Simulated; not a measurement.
## H_O in Al2O3 (R-3c), charge −1

One charge state (−1) of a hydrogen on a lattice site in Al2O3 (R-3c), run in a cell of 80 host atoms with 1 O taken out and 1 H put in.

Method: plane-wave PAW DFT, PBE; relaxation and single points of a defect supercell at fixed charge in a uniform background.

### Step 1. The structure

The cell holds 80 atoms: 32 Al, 47 O and 1 H. Cell: a = 10.361 Å, b = 10.361 Å, c = 10.361 Å, α = 55.3°, β = 55.3°, γ = 55.3°. It derives from Al2O3 (space group R-3c). Nearest the centre at fractional (0.625, 0.278, 0.472): H49 at 0.00 Å, Al2 at 1.87 Å, Al41 at 1.87 Å, Al53 at 1.99 Å, Al54 at 1.99 Å, O16 at 2.55 Å, O80 at 2.55 Å, O18 at 2.65 Å. The cell carries charge −1.

Known beforehand: the electronic dielectric constant, (3.29, 3.29, 3.26), and the static one, (9.66, 9.66, 11.75), from a response run on this crystal (DFPT, PBEsol) at that run's own cell.

The cell's shortest repeat is 9.6 Å.

### Step 2. Geometry, PBE

Random displacements of about 0.05 Å break the site symmetry at the start, so that the relaxation can reach a distorted minimum if there is one. Forces are taken at the zone centre alone. The cell holds 1 electron more than the neutral one, with a uniform background that keeps it neutral on the whole.

The input, qm1.relax_smeared/input.yaml:

```yaml
crystal:
  lattice:
    - [4.80788353, 2.77583285, 8.7484142]
    - [-4.80788353, 2.77583285, 8.7484142]
    - [0.0, -5.5516657, 8.7484142]
  atoms:
    - { symbol: Al, position: [0.32394385, 0.32394385, 0.32394385] }
    - { symbol: Al, position: [0.42605615, 0.42605615, 0.42605615] }
    - { symbol: Al, position: [0.07394385, 0.07394385, 0.07394385] }
    - { symbol: Al, position: [0.17605615, 0.17605615, 0.17605615] }
    - { symbol: O, position: [0.22192543, 0.02807457, 0.375] }
    - { symbol: O, position: [0.47192543, 0.125, 0.27807457] }
    - { symbol: O, position: [0.02807457, 0.375, 0.22192543] }
    - { symbol: O, position: [0.375, 0.22192543, 0.02807457] }
    - { symbol: O, position: [0.125, 0.27807457, 0.47192543] }
    - { symbol: O, position: [0.27807457, 0.47192543, 0.125] }
    - { symbol: Al, position: [0.32394385, 0.32394385, 0.82394385] }
    - { symbol: Al, position: [0.42605615, 0.42605615, 0.92605615] }
    - { symbol: Al, position: [0.07394385, 0.07394385, 0.57394385] }
    - { symbol: Al, position: [0.17605615, 0.17605615, 0.67605615] }
    - { symbol: O, position: [0.22192543, 0.02807457, 0.875] }
    - { symbol: O, position: [0.47192543, 0.125, 0.77807457] }
    - { symbol: O, position: [0.02807457, 0.375, 0.72192543] }
    - { symbol: O, position: [0.375, 0.22192543, 0.52807457] }
    - { symbol: O, position: [0.125, 0.27807457, 0.97192543] }
    - { symbol: O, position: [0.27807457, 0.47192543, 0.625] }
    - { symbol: Al, position: [0.32394385, 0.82394385, 0.32394385] }
    - { symbol: Al, position: [0.42605615, 0.92605615, 0.42605615] }
    - { symbol: Al, position: [0.07394385, 0.57394385, 0.07394385] }
    - { symbol: Al, position: [0.17605615, 0.67605615, 0.17605615] }
    - { symbol: O, position: [0.22192543, 0.52807457, 0.375] }
    - { symbol: O, position: [0.47192543, 0.625, 0.27807457] }
    - { symbol: O, position: [0.02807457, 0.875, 0.22192543] }
    - { symbol: O, position: [0.375, 0.72192543, 0.02807457] }
    - { symbol: O, position: [0.125, 0.77807457, 0.47192543] }
    - { symbol: O, position: [0.27807457, 0.97192543, 0.125] }
    - { symbol: Al, position: [0.32394385, 0.82394385, 0.82394385] }
    - { symbol: Al, position: [0.42605615, 0.92605615, 0.92605615] }
    - { symbol: Al, position: [0.07394385, 0.57394385, 0.57394385] }
    - { symbol: Al, position: [0.17605615, 0.67605615, 0.67605615] }
    - { symbol: O, position: [0.22192543, 0.52807457, 0.875] }
    - { symbol: O, position: [0.47192543, 0.625, 0.77807457] }
    - { symbol: O, position: [0.02807457, 0.875, 0.72192543] }
    - { symbol: O, position: [0.375, 0.72192543, 0.52807457] }
    - { symbol: O, position: [0.125, 0.77807457, 0.97192543] }
    - { symbol: O, position: [0.27807457, 0.97192543, 0.625] }
    - { symbol: Al, position: [0.82394385, 0.32394385, 0.32394385] }
    - { symbol: Al, position: [0.92605615, 0.42605615, 0.42605615] }
    - { symbol: Al, position: [0.57394385, 0.07394385, 0.07394385] }
    - { symbol: Al, position: [0.67605615, 0.17605615, 0.17605615] }
    - { symbol: O, position: [0.72192543, 0.02807457, 0.375] }
    - { symbol: O, position: [0.97192543, 0.125, 0.27807457] }
    - { symbol: O, position: [0.52807457, 0.375, 0.22192543] }
    - { symbol: O, position: [0.875, 0.22192543, 0.02807457] }
    - { symbol: H, position: [0.625, 0.27807457, 0.47192543] }
    - { symbol: O, position: [0.77807457, 0.47192543, 0.125] }
    - { symbol: Al, position: [0.82394385, 0.32394385, 0.82394385] }
    - { symbol: Al, position: [0.92605615, 0.42605615, 0.92605615] }
    - { symbol: Al, position: [0.57394385, 0.07394385, 0.57394385] }
    - { symbol: Al, position: [0.67605615, 0.17605615, 0.67605615] }
    - { symbol: O, position: [0.72192543, 0.02807457, 0.875] }
    - { symbol: O, position: [0.97192543, 0.125, 0.77807457] }
    - { symbol: O, position: [0.52807457, 0.375, 0.72192543] }
    - { symbol: O, position: [0.875, 0.22192543, 0.52807457] }
    - { symbol: O, position: [0.625, 0.27807457, 0.97192543] }
    - { symbol: O, position: [0.77807457, 0.47192543, 0.625] }
    - { symbol: Al, position: [0.82394385, 0.82394385, 0.32394385] }
    - { symbol: Al, position: [0.92605615, 0.92605615, 0.42605615] }
    - { symbol: Al, position: [0.57394385, 0.57394385, 0.07394385] }
    - { symbol: Al, position: [0.67605615, 0.67605615, 0.17605615] }
    - { symbol: O, position: [0.72192543, 0.52807457, 0.375] }
    - { symbol: O, position: [0.97192543, 0.625, 0.27807457] }
    - { symbol: O, position: [0.52807457, 0.875, 0.22192543] }
    - { symbol: O, position: [0.875, 0.72192543, 0.02807457] }
    - { symbol: O, position: [0.625, 0.77807457, 0.47192543] }
    - { symbol: O, position: [0.77807457, 0.97192543, 0.125] }
    - { symbol: Al, position: [0.82394385, 0.82394385, 0.82394385] }
    - { symbol: Al, position: [0.92605615, 0.92605615, 0.92605615] }
    - { symbol: Al, position: [0.57394385, 0.57394385, 0.57394385] }
    - { symbol: Al, position: [0.67605615, 0.67605615, 0.67605615] }
    - { symbol: O, position: [0.72192543, 0.52807457, 0.875] }
    - { symbol: O, position: [0.97192543, 0.625, 0.77807457] }
    - { symbol: O, position: [0.52807457, 0.875, 0.72192543] }
    - { symbol: O, position: [0.875, 0.72192543, 0.52807457] }
    - { symbol: O, position: [0.625, 0.77807457, 0.97192543] }
    - { symbol: O, position: [0.77807457, 0.97192543, 0.625] }
  host:
    repeats: [2, 2, 2]
    atoms:
      - { symbol: Al, position: [0.64788771, 0.64788771, 0.64788771] }
      - { symbol: Al, position: [0.85211229, 0.85211229, 0.85211229] }
      # ... 8 more atoms of the perfect host
total_charge: -1
basis:
  ecutwfc: 420
  xc_grid: 2
hamiltonian:
  xc: pbe
  pseudopotentials: { kind: paw, paw: { folder: soft_1 } }
kpoints:
  mp_grid: { grid: [1, 1, 1] }
scf:
  occupations: { method: fermi_dirac, width: 0.01 }
  max_iter: 60
output:
  forces: true
  charged_corrections:
    epsilon: [3.29, 3.29, 3.26]
    static_epsilon: [9.66, 9.66, 11.75]
    defect_position: [0.625, 0.278075, 0.471925]
relax:
  f_tol: 0.01
  max_steps: 80
  random_displacement: { amplitude: 0.05, seed: 3377 }
checkpoint:
  write: "../qm1.relax_smeared.run"
  compress: false
  write_wavefunctions: true
  write_every: 100000
```

On the command line:

```bash
$ dft run input.yaml --threads 4 --pin off --max-ram 7536MiB --backend cpu --events-out ev --progress --plain --runs-dir out
```

Numbers of over 12 decimals in the logs are rounded to 6 here.

Output:

```text
[... repeated set-up lines and file paths are left out, and long positions are rounded to six places ...]
Engine: dft, aarch64-unknown-linux-gnu
Pseudopotentials: kind: paw
Pseudopotential: Al, paw, valence charge 3, recommended cutoff 420 eV (normal), soft_1/Al.paw
Pseudopotential: O, paw, valence charge 6, recommended cutoff 420 eV (normal), soft_1/O.paw
Pseudopotential: H, paw, valence charge 1, recommended cutoff 420 eV (normal), soft_1/H.paw
Functional definition: PBE
  parameter kappa = 0.804
  parameter beta = 0.066725
  exchange = pbe_x(kappa = kappa, mu = beta*pi^2/3)
  correlation = pbe_c(beta = beta)
Crystal: 80 atoms, lattice volume = 700.532 Å³
Basis set: ecut = 420 eV, 13721 PW (Γ), exchange–correlation on 144×144×144 points (8 copies of the dense FFT grid, shifted against one another)
Bands: 270, of which v1, the nominal top of the filled ones, is band 190 counted from 1 (189 counted from 0)
Symmetry: 1 space group operations
k-points: 1
Non-local potential: Al, projectors of the file, l = 0: 2, l = 1: 2, l = 2: 1
Non-local potential: O, projectors of the file, l = 0: 2, l = 1: 2, l = 2: 1
Non-local potential: H, projectors of the file, l = 0: 2, l = 1: 1
PAW form: soft (Blöchl's): semilocal exchange-correlation on the pseudo side does not see the compensation charge
PAW one-centre angular grid: Al, 110 points (default); XC on 64 Gauss nodes
PAW one-centre angular grid: O, 110 points (default); XC on 64 Gauss nodes
PAW one-centre angular grid: H, 110 points (default); XC on 64 Gauss nodes
Initial density: superposition of atomic densities (chi_scale 0.1, normalization cell, long waves kept (reshape's long-wave potential 0.25 eV rms))
Initial wavefunctions: pseudopotential atomic-orbital guess
Functional: x = pbe(κ = 0.804, μ = 0.219515), c = pbe(β = 0.066725)
SCF iter   1: F=—  HF=-44009.972494 eV  |F-HF|=—  |Δ(HF+E_count)|=         —  Δρ=1.20e-1  dr2=1.01e2  ethr=3.10e-3  ⟨swp⟩=5.0  Hψ=1046  notcnv=0  defer=63
preconditioner: auto → Resta (q_TF=auto, 2.464 Å⁻¹)  ε∞=3.3  [insulator: Δε(μ)=0.295 eV  Ē_g=17.899 eV  σ=0.010 eV  W_gap=1.00  n_scr=174 (ndim 8)  ℏωp=27.3 eV  f_vac=0.000  D(μ)=0.00/eV (n_scr^D=0)  ε∞_Penn≈3.3]
SCF iter   2: F=—  HF=-43987.388114 eV  |F-HF|=—  |Δ(HF+E_count)|=    2.26e1  Δρ=4.49e-2  dr2=1.50e1  ethr=3.10e-3  ⟨swp⟩=2.0  Hψ=505  notcnv=0  defer=75
SCF iter   3: F=—  HF=-43985.185464 eV  |F-HF|=—  |Δ(HF+E_count)|=    2.20e0  Δρ=2.32e-2  dr2=7.88e0  ethr=3.10e-3  ⟨swp⟩=2.0  Hψ=343  notcnv=0  defer=75
SCF iter   4: F=—  HF=-43984.212359 eV  |F-HF|=—  |Δ(HF+E_count)|=   9.73e-1  Δρ=1.09e-2  dr2=1.39e0  ethr=2.07e-3  ⟨swp⟩=2.0  Hψ=316  notcnv=0  defer=75
SCF iter   5: F=—  HF=-43984.214776 eV  |F-HF|=—  |Δ(HF+E_count)|=   2.42e-3  Δρ=1.08e-2  dr2=3.10e0  ethr=3.66e-4  ⟨swp⟩=4.0  Hψ=318  notcnv=0  defer=74
SCF iter   6: F=—  HF=-43984.174144 eV  |F-HF|=—  |Δ(HF+E_count)|=   4.06e-2  Δρ=5.38e-3  dr2=7.97e-1  ethr=3.66e-4  ⟨swp⟩=2.0  Hψ=198  notcnv=0  defer=74
SCF iter   7: F=—  HF=-43984.164872 eV  |F-HF|=—  |Δ(HF+E_count)|=   9.27e-3  Δρ=4.79e-3  dr2=6.35e-1  ethr=2.10e-4  ⟨swp⟩=1.0  Hψ=196  notcnv=0  defer=74
SCF iter   8: F=—  HF=-43984.147438 eV  |F-HF|=—  |Δ(HF+E_count)|=   1.74e-2  Δρ=4.49e-4  dr2=2.94e-3  ethr=1.67e-4  ⟨swp⟩=1.0  Hψ=196  notcnv=0  defer=74
SCF iter   9: F=—  HF=-43984.148729 eV  |F-HF|=—  |Δ(HF+E_count)|=   1.29e-3  Δρ=1.98e-3  dr2=1.05e-1  ethr=7.74e-7  ⟨swp⟩=3.0  Hψ=346  notcnv=0  defer=74
SCF iter  10: F=—  HF=-43984.147368 eV  |F-HF|=—  |Δ(HF+E_count)|=   1.36e-3  Δρ=5.76e-4  dr2=9.17e-3  ethr=7.74e-7  ⟨swp⟩=2.0  Hψ=198  notcnv=0  defer=74
SCF iter  11: F=—  HF=-43984.147262 eV  |F-HF|=—  |Δ(HF+E_count)|=   1.06e-4  Δρ=1.61e-4  dr2=7.02e-4  ethr=7.74e-7  ⟨swp⟩=1.0  Hψ=196  notcnv=0  defer=74
SCF iter  12: F=—  HF=-43984.147772 eV  |F-HF|=—  |Δ(HF+E_count)|=   5.10e-4  Δρ=4.16e-5  dr2=4.79e-5  ethr=1.85e-7  ⟨swp⟩=1.0  Hψ=270  notcnv=0  defer=74
SCF iter  13: F=—  HF=-43984.147771 eV  |F-HF|=—  |Δ(HF+E_count)|=   6.15e-7  Δρ=1.09e-5  dr2=2.83e-6  ethr=1.26e-8  ⟨swp⟩=1.0  Hψ=196  notcnv=0  defer=74
SCF iter  14: F=-43984.147771 eV  HF=-43984.147771 eV  |F-HF|=4.41e-8  |Δ(HF+E_count)|=   5.59e-8  Δρ=1.73e-6  dr2=5.65e-8  ethr=6.58e-10  ⟨swp⟩=2.0  Hψ=465  notcnv=0
SCF 1 converged in 14 iterations: F = -43984.147771 eV  dr2 = 5.65e-8
  greatest PAW one-centre occupation: 0.865 electrons in one spin orbital (limit 2), on the O atom at site 17 (counted from 0), in its partial waves of l = 0
relax step   1: F+E_penalty+E_count = -43984.14777094 eV  Δ(F+E_penalty+E_count) = +0.000e0 eV  max|allowed force component| = 2.144e0 eV/Å  Δτ_max = 0.0000 Å  (14 SCF iters, dr2 threshold 2.50e-6 eV, accepted)
[... the SCF cycles and remarks between the steps are left out from here to the last step ...]
relax step   2: F+E_penalty+E_count = -43985.64583366 eV  Δ(F+E_penalty+E_count) = -1.498e0 eV  max|allowed force component| = 1.068e0 eV/Å  Δτ_max = 0.1096 Å  (6 SCF iters, dr2 threshold 1.00e-4 eV, accepted)
relax step   3: F+E_penalty+E_count = -43986.39174872 eV  Δ(F+E_penalty+E_count) = -7.459e-1 eV  max|allowed force component| = 6.342e-1 eV/Å  Δτ_max = 0.1978 Å  (6 SCF iters, dr2 threshold 7.14e-5 eV, accepted)
relax step   4: F+E_penalty+E_count = -43986.64461336 eV  Δ(F+E_penalty+E_count) = -2.529e-1 eV  max|allowed force component| = 5.192e-1 eV/Å  Δτ_max = 0.0891 Å  (6 SCF iters, dr2 threshold 9.99e-5 eV, accepted)
relax step   5: F+E_penalty+E_count = -43986.82517347 eV  Δ(F+E_penalty+E_count) = -1.806e-1 eV  max|allowed force component| = 7.329e-1 eV/Å  Δτ_max = 0.1191 Å  (7 SCF iters, dr2 threshold 9.50e-5 eV, accepted)
relax step   6: F+E_penalty+E_count = -43986.92296188 eV  Δ(F+E_penalty+E_count) = -9.779e-2 eV  max|allowed force component| = 6.635e-1 eV/Å  Δτ_max = 0.1528 Å  (6 SCF iters, dr2 threshold 1.00e-4 eV, accepted)
relax step   7: F+E_penalty+E_count = -43986.53049010 eV  Δ(F+E_penalty+E_count) = +3.925e-1 eV  max|allowed force component| = 1.834e0 eV/Å  Δτ_max = 0.2000 Å  (6 SCF iters, dr2 threshold 1.00e-4 eV, rejected (line search))
relax step   8: F+E_penalty+E_count = -43987.10808889 eV  Δ(F+E_penalty+E_count) = -1.851e-1 eV  max|allowed force component| = 2.959e-1 eV/Å  Δτ_max = 0.0974 Å  (8 SCF iters, accepted)
relax step   9: F+E_penalty+E_count = -43987.04224999 eV  Δ(F+E_penalty+E_count) = +6.584e-2 eV  max|allowed force component| = 6.210e-1 eV/Å  Δτ_max = 0.1000 Å  (6 SCF iters, dr2 threshold 1.74e-5 eV, rejected (line search))
relax step  10: F+E_penalty+E_count = -43987.12914628 eV  Δ(F+E_penalty+E_count) = -2.106e-2 eV  max|allowed force component| = 6.764e-2 eV/Å  Δτ_max = 0.0307 Å  (7 SCF iters, accepted)
relax step  11: F+E_penalty+E_count = -43987.12973311 eV  Δ(F+E_penalty+E_count) = -5.868e-4 eV  max|allowed force component| = 8.600e-2 eV/Å  Δτ_max = 0.0119 Å  (6 SCF iters, dr2 threshold 2.86e-7 eV, accepted)
relax step  12: F+E_penalty+E_count = -43987.13123920 eV  Δ(F+E_penalty+E_count) = -1.506e-3 eV  max|allowed force component| = 9.769e-3 eV/Å  Δτ_max = 0.0065 Å  (5 SCF iters, dr2 threshold 4.62e-7 eV, accepted)
iter 1 solved again at ethr=2.50e-11 eV; its pass at ethr=3.10e-3 eV (dr2=9.49e-8 eV) is discarded
SCF iter   1: F=—  HF=-43987.131238 eV  |F-HF|=—  |Δ(HF+E_count)|=         —  Δρ=3.73e-6  dr2=9.49e-8  ethr=2.50e-11  ⟨swp⟩=1.0  Hψ=751  notcnv=0  defer=68
SCF iter   2: F=-43987.131239 eV  HF=-43987.131239 eV  |F-HF|=3.27e-9  |Δ(HF+E_count)|=   1.11e-6  Δρ=1.95e-6  dr2=3.05e-8  ethr=2.50e-11  ⟨swp⟩=4.0  Hψ=655  notcnv=0
SCF 13 converged in 2 iterations: F = -43987.131239 eV  dr2 = 3.05e-8
relax step  13: F+E_penalty+E_count = -43987.13123922 eV  Δ(F+E_penalty+E_count) = -1.968e-8 eV  max|allowed force component| = 9.764e-3 eV/Å  Δτ_max = 0.0000 Å  (2 SCF iters, accepted)
NSCF: frozen V_eff on 1 k-points
the band table was solved once a step of the walk had ended and its energy, with any forces and stress, was formed, with the checks that follow a solve (1240 applications of the Hamiltonian). They found nothing against the state; [...]
SCF converged after 2 iterations
Free energy (F): -43987.131239 eV
Harris-Foulkes:  -43987.131239 eV  (|F-HF|=3.27e-9)
Internal energy: -43987.131239 eV  (E = F + TS)
E sigma→0 (E₀):  -43987.131239 eV
Fermi energy:    12.744794 eV
--- Per-component energies (eV) ---
  E_band       = 393.264225
  E_kinetic    = 8959.443160
  E_local      = -15985.301617  (includes V_loc(G=0)·N_el)
  E_nonlocal   = 2757.609223
  E_hartree    = 6107.788364
  E_xc         = -4675.416278
  E_vxc        = -5368.816011  (∫ρ·V_xc dr)
  E_paw        = -22698.146309  (= ΣΔE_a)
  E_vpaw       = -2185.284501  (= ΣTr[D̂ρ^β])
  E_aug_tail   = 0.036030  (compensation charges beyond the density's cutoff)
  E_ewald      = -18453.143814
  E_smearing   = -0.000000  (= −TS)
  E_closure    = -0.000000  (closes the sum)
  E_deformation_potential = -18.042806  (in the stress; not in F)
  Σ components = -43987.131239   (vs F -43987.131239, Δ=0.00e0)
--- Forces (eV/Å), atoms counted from 1 ---
  atom   1  Al    -0.00598941     0.00060264     0.00127974
  atom   2  Al    -0.00329252     0.00339058    -0.00033836
  [... 13 atoms left out ...]
  atom  16  O     -0.00779470    -0.00037717     0.00432162
  [... 1 atom left out ...]
  atom  18  O     -0.00058501    -0.00406584    -0.00199078
  [... 22 atoms left out ...]
  atom  41  Al    -0.00065844     0.00355591     0.00185904
  [... 7 atoms left out ...]
  atom  49  H     -0.00372482     0.00482568    -0.00246711
  [... 3 atoms left out ...]
  atom  53  Al     0.00168886    -0.00302620     0.00334711
  atom  54  Al     0.00047684    -0.00321837     0.00219341
  [... 3 atoms left out ...]
  atom  58  O      0.00871213     0.00281104     0.00598507
  [... 6 atoms left out ...]
  atom  65  O      0.00300182    -0.00795451     0.00223512
  [... 14 atoms left out ...]
  atom  80  O      0.00896604     0.00193655    -0.00537301
  max |Σ_I F_I| component: 1.81e-5 eV/Å
--- Charged-cell corrections in eV (Makov–Payne, q = -1.000 e, ε = [9.660, 9.660, 11.750]) ---
  F (periodic)     = -43987.131239  (uncorrected; the corrections below are reported, never added to it)
  E_corr1          = +0.227064  (monopole, q²α_M/2ε̄L, of the cell on which ε is isotropic)
  F Makov-Payne    = -43986.904175  (F + E_corr1; no measured alignment; for a localised charge, not one spread in a band: unchecked)
  no potential alignment in this run, which stands beside a crystal: run the host's input off dft write-host-input, and read the two finished runs by dft place-levels (neither reads a slab, a wire or a sheet, whose cell leaves a vacuum)
--- Band table (eV) ---
  k-point 0: bands = ["-11.7742", "-10.8579", "-10.8424", "-10.7515", [... 262 left out ...] "20.0510", "20.0667", "20.1014", "20.1238"]
--- Relaxed structure (13 steps of the walk, 11 accepted, 0 SCFs on fresh bases) ---
  F+E_penalty+E_count = -43987.13123922 eV   max|allowed force component| = 9.764e-3 eV/Å
  atoms:
    - { symbol: Al, position: [0.321021, 0.321413, 0.327394] }
    - { symbol: Al, position: [0.426760, 0.417103, 0.436025] }
    [... 13 atoms left out ...]
    - { symbol: O, position: [0.470120, 0.123514, 0.782534] }
    [... 1 atom left out ...]
    - { symbol: O, position: [0.354577, 0.206122, 0.532167] }
    [... 22 atoms left out ...]
    - { symbol: Al, position: [0.842763, 0.325511, 0.316411] }
    [... 7 atoms left out ...]
    - { symbol: H, position: [0.691113, 0.273991, 0.465530] }
    [... 3 atoms left out ...]
    - { symbol: Al, position: [0.551019, 0.095887, 0.568844] }
    - { symbol: Al, position: [0.688103, 0.177394, 0.665334] }
    [... 3 atoms left out ...]
    - { symbol: O, position: [0.887210, 0.221205, 0.534500] }
    [... 6 atoms left out ...]
    - { symbol: O, position: [0.726311, 0.531380, 0.373069] }
    [... 14 atoms left out ...]
    - { symbol: O, position: [0.776965, 0.978997, 0.622438] }
```

Run time: 1.8 min. Hardware: 4 threads of Arm Neoverse N1, shared host; peak memory 0.94 GiB; 6.5 min of CPU time.

Step by step:

```tsv
step	energy less that of the first step (eV)	largest force component (eV/Å)
1	0.0000	2.1439
2	-1.4981	1.0685
3	-2.2440	0.6342
4	-2.4968	0.5192
5	-2.6774	0.7329
6	-2.7752	0.6635
7	-2.3827	1.8340
8	-2.9603	0.2959
9	-2.8945	0.6210
10	-2.9814	0.0676
11	-2.9820	0.0860
12	-2.9835	0.0098
13	-2.9835	0.0098
```

Relaxation steps 7, 9 were tried and not accepted.

The atoms that moved most (Å, from the sites as typed, ahead of the random displacement, the mean shift of all atoms taken out):

```tsv
atom	dx	dy	dz	length
H49	0.341	0.209	0.486	0.630
O18	-0.018	-0.122	-0.282	0.307
Al53	-0.212	0.027	-0.054	0.220
Al41	0.087	0.100	0.112	0.173
O58	0.066	-0.002	0.156	0.170
Al54	0.055	0.098	0.023	0.115
Al14	-0.057	-0.079	-0.053	0.111
O40	0.023	-0.055	-0.089	0.107
```

The largest force component ends at 0.0098 eV/Å, within the tolerance of 0.01 eV/Å. The energy fell by 2.98 eV, counted from the randomly displaced start.

Neighbours of H49 at the end:

```tsv
atom	distance (Å)
Al41	1.547
Al54	1.700
O58	2.209
Al2	2.368
O80	2.381
Al53	2.385
O65	2.442
O46	2.578
O57	2.594
```

(Part 1 of 2 ends here.)

[Logs are printed without paths, hosts, clocks, repeated set-up lines and the standing remarks that a program may print on its own settings, such as how far it seeks lower states.]

[Hosts, paths, dates, database ids (printed as entryN), source tags and the programs' standing remarks are cut or masked in the printed files.]

[A defect's name tells the site on which it was built; relaxed atoms can leave that site.]

[For some hosts the program warned that the k-mesh of the response run may be too coarse for force constants and the static dielectric constant; such warnings are not shown here.]
